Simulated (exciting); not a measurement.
# TlBr: the Tl L₃ edge from the Bethe–Salpeter equation, part 2 of 2

How far do the exchange and direct terms reshape the Tl L₃ edge of TlBr?

exciting sodium; X-ray absorption, core-level Bethe-Salpeter equation, exchange and statically screened direct term, Tamm-Dancoff, all-electron LAPW+lo PBE.

So far. Step 5 (Independent particles): Maxima (height): 10.9 eV (0.83) and 16.5 eV (0.86). The spectrum differs from the singlet run by 27 % r.m.s. Moving the earlier curve by +3.1 eV leaves 10 %. The highest maximum lies at 16.5 eV (0.86), against 8.5 eV (1.00). Step 6 (Exchange alone): Maxima (height): 10.9 eV (0.83) and 16.5 eV (0.86). The spectrum is that of the independent-particle run within 1 %.

### 8. Another input

In this try the input is made faulty on purpose, to show what that does.

input.xml reads:

```
<input>
  <title>TlBr</title>
  <structure speciespath="." autormt="false" epslat="1.0e-5">
    <crystal>
      <basevect>7.5211099746 0.0000000000 0.0000000000</basevect>
      <basevect>0.0000000000 7.5211099746 0.0000000000</basevect>
      <basevect>0.0000000000 0.0000000000 7.5211099746</basevect>
    </crystal>
    <species speciesfile="Tl.xml" rmt="2.300">
      <atom coord="0.0000000000 0.0000000000 0.0000000000"/>
    </species>
    <species speciesfile="Br.xml" rmt="2.300">
      <atom coord="0.5000000000 0.5000000000 0.5000000000"/>
    </species>
  </structure>
  <groundstate do="skip" xctype="GGA_PBE" ngridk="4 4 4" rgkmax="7" gmaxvr="14" nempty="8" swidth="0.001" maxscl="100" epsengy="1e-5"/>
  <xs xstype="BSE" ngridk="2 2 2" ngridq="2 2 2" vkloff="0 0 0" rgkmax="7" nempty="27" gqmax="3" lmaxapwwf="5" lmaxemat="3" broad="0.10400" tevout="true">
    <energywindow intv="459.925 461.542" points="439"/>
    <screening screentype="full" nempty="48"/>
    <BSE xas="true" xasspecies="1" xasatom="1" xasedge="L3" bsetype="singlet" nstlxas="1 23"/>
    <qpointset>
      <qpoint>0 0 0</qpoint>
    </qpointset>
    <plan>
      <doonly task="xsgeneigvec"/>
      <doonly task="writepmatxs"/>
      <doonly task="scrgeneigvec"/>
      <doonly task="scrwritepmat"/>
      <doonly task="screen"/>
      <doonly task="scrcoulint"/>
    </plan>
  </xs>
</input>
```

input.xml for the exchange start (cutoff and plan only) reads:

```
  gqmax="2"
  <plan>
    <doonly task="exccoulint"/>
  </plan>
```

input.xml for the last start (plan only) reads:

```
  <plan>
    <doonly task="bse"/>
  </plan>
```

Launch:

```console
OMP_NUM_THREADS=1 mpirun -n 2 exciting
OMP_NUM_THREADS=1 mpirun -n 2 exciting
OMP_NUM_THREADS=2 exciting
```

Numbers of over 12 decimals in the logs are rounded to 6 here.

Log:

```text
| EXCITING SODIUM started for task xsgeneigvec ( 301)                          =
One-shot GS runs for BSE calculations
One-shot GS runs for k+qmt/2 grids
Info(xsgeneigvec): Generating eigenvectors for Q-point      1
Info(xsgeneigvec): Generation of eigenvectors finished
| EXCITING SODIUM started for task writepmatxs ( 320)                          =
Info(writepmatxs): Momentum matrix elements finished
| EXCITING SODIUM started for task scrgeneigvec ( 401)                         =
One-shot GS runs for BSE calculations
One-shot GS runs for k+qmt/2 grids
[...]
Info(setup_bse_block): Setting up RR part of hamiltonian
Info(setup_bse_block): Singlet spin state
Info(bse): Diagonalizing RR Hamiltonian (TDA)
Info(bse): Invoking Lapack routine ZHEEVR
       736 eigen solutions found in the interval:
         i1=       1 i2=     736
Info(bse): Writing excition energies and oscillator strengths to text file.
Info(makespectrum_dist): Making spectrum using formula for coupling with time reversed AR basis.
Info(makespectrum_dist): Using formalism for vanishing momentum transfer.
Info(writederived): Writing quantities derived from the macroscopic dielectric function.
Info(bselauncher): Spectrum finished for iqmt=  1
Info(bselauncher): All done for BSE type singlet
```

The job ended after 5.4 min (2 MPI ranks of Intel Xeon at 2.50GHz (Skylake/Cascade Lake), shared host).

The input has a fault: a coarse mesh through the zone centre samples only symmetric points. In all it changes the k mesh from 4×4×4 to 2×2×2 and mesh offset from shifted to 0 0 0. The spectrum differs from the singlet run by 7 % r.m.s. The highest maximum lies at 8.3 eV (0.95), against 8.5 eV (1.00). The first bright state moves from 1.11 to 4.87 eV. The lowest bare transition of this run lies at 0.00 eV, against 0.56. A coarse mesh samples few band energies, and it inflates the long-range part of the attraction. Symmetric points repeat the same band energies.

| E (eV) | first run | this run |
| --- | --- | --- |
| -11.0 | 0.04 | 0.04 |
| -10.0 | 0.04 | 0.04 |
| -9.0 | 0.05 | 0.04 |
| -8.0 | 0.05 | 0.05 |
| -7.0 | 0.06 | 0.05 |
| -6.0 | 0.07 | 0.06 |
| -5.0 | 0.08 | 0.07 |
| -4.0 | 0.10 | 0.08 |
| -3.0 | 0.12 | 0.09 |
| -2.0 | 0.14 | 0.11 |
| -1.0 | 0.18 | 0.14 |
| 0.0 | 0.23 | 0.17 |
| 1.0 | 0.28 | 0.21 |
| 2.0 | 0.35 | 0.28 |
| 3.0 | 0.42 | 0.37 |
| 4.0 | 0.51 | 0.49 |
| 5.0 | 0.63 | 0.63 |
| 6.0 | 0.78 | 0.76 |
| 7.0 | 0.91 | 0.88 |
| 8.0 | 0.99 | 0.94 |
| 9.0 | 0.99 | 0.93 |
| 10.0 | 0.93 | 0.88 |
| 11.0 | 0.87 | 0.85 |
| 12.0 | 0.82 | 0.82 |
| 13.0 | 0.81 | 0.77 |
| 14.0 | 0.80 | 0.72 |
| 15.0 | 0.78 | 0.68 |
| 16.0 | 0.75 | 0.68 |
| 17.0 | 0.72 | 0.67 |
| 18.0 | 0.68 | 0.66 |
| 19.0 | 0.65 | 0.66 |

### 9. From independent particles to the full kernel

| level | curve passes 0.15 (eV) | highest maximum (eV) | its height |
| --- | --- | --- | --- |
| IP | 0.6 | 16.5 | 0.86 |
| RPA | 0.6 | 16.5 | 0.86 |
| singlet | -1.8 | 8.5 | 1.00 |

| E (eV) | IP | RPA | singlet |
| --- | --- | --- | --- |
| -11.0 | 0.03 | 0.03 | 0.04 |
| -10.0 | 0.03 | 0.03 | 0.04 |
| -9.0 | 0.04 | 0.04 | 0.05 |
| -8.0 | 0.04 | 0.04 | 0.05 |
| -7.0 | 0.04 | 0.04 | 0.06 |
| -6.0 | 0.05 | 0.05 | 0.07 |
| -5.0 | 0.06 | 0.06 | 0.08 |
| -4.0 | 0.07 | 0.07 | 0.10 |
| -3.0 | 0.08 | 0.08 | 0.12 |
| -2.0 | 0.09 | 0.09 | 0.14 |
| -1.0 | 0.11 | 0.11 | 0.18 |
| 0.0 | 0.13 | 0.13 | 0.23 |
| 1.0 | 0.16 | 0.16 | 0.28 |
| 2.0 | 0.20 | 0.20 | 0.35 |
| 3.0 | 0.24 | 0.24 | 0.42 |
| 4.0 | 0.28 | 0.28 | 0.51 |
| 5.0 | 0.34 | 0.34 | 0.63 |
| 6.0 | 0.42 | 0.42 | 0.78 |
| 7.0 | 0.52 | 0.52 | 0.91 |
| 8.0 | 0.64 | 0.64 | 0.99 |
| 9.0 | 0.75 | 0.75 | 0.99 |
| 10.0 | 0.82 | 0.82 | 0.93 |
| 11.0 | 0.83 | 0.83 | 0.87 |
| 12.0 | 0.82 | 0.82 | 0.82 |
| 13.0 | 0.82 | 0.82 | 0.81 |
| 14.0 | 0.83 | 0.83 | 0.80 |
| 15.0 | 0.85 | 0.85 | 0.78 |
| 16.0 | 0.86 | 0.86 | 0.75 |
| 17.0 | 0.86 | 0.86 | 0.72 |
| 18.0 | 0.85 | 0.85 | 0.68 |
| 19.0 | 0.84 | 0.84 | 0.65 |

### 10. Outcome

- absorber and edge: Tl L₃, atom 1
- surroundings: 8 Br at 3.45 Å (cubic, site symmetry m-3m)
- first bright state: 1.11 eV from the Kohn–Sham onset, on this mesh
- highest maximum: 8.5 eV
- cost of the BSE run: 65 min on 2 MPI ranks of Intel Xeon at 2.50GHz (Skylake/Cascade Lake), shared host; the last task ran on as many threads

What this shows: Is a core exciton bound? No bright one: the first bright state (over 5 % of the brightest) lies at 1.11 eV from the Kohn–Sham onset and at 0.54 eV from the lowest bare transition of its own mesh; weaker or dark states reach down to -0.54 eV. Exchange alone changes the independent-particle spectrum by 0.0 % r.m.s. Binding energies aren't converged on 64 k points, and fine structure above the first lines is partly noise of the mesh. Exchange and the short-range direct term aren't converged in the kernel cutoff. The zero comes from the unshifted 4×4×4 ground-state mesh; it is exact only where the band minimum lies on that mesh. The conduction states carry no spin here, so the exchange coupling to the spinor core hole is only partly held. This core level is treated alone, with no coupling to its spin–orbit partner. The Kohn–Sham onset, 12527 eV, is no photon energy (tabulated edge of the element: 12658 eV): the scale needs a rigid shift. Bands and screening come from semilocal DFT, whose small gap overscreens. Vibrations and energy-dependent lifetimes are left out. The structure is a published determination, not relaxed.

[Banner, clock and machine lines of the logs are left out without a mark of their own.]

[Logs are printed without paths, hosts, clocks, repeated set-up lines and the standing remarks that a program may print on its own settings, such as how far it seeks lower states.]

[Hosts, paths, dates, database ids (printed as entryN), source tags and the programs' standing remarks are cut or masked in the printed files.]
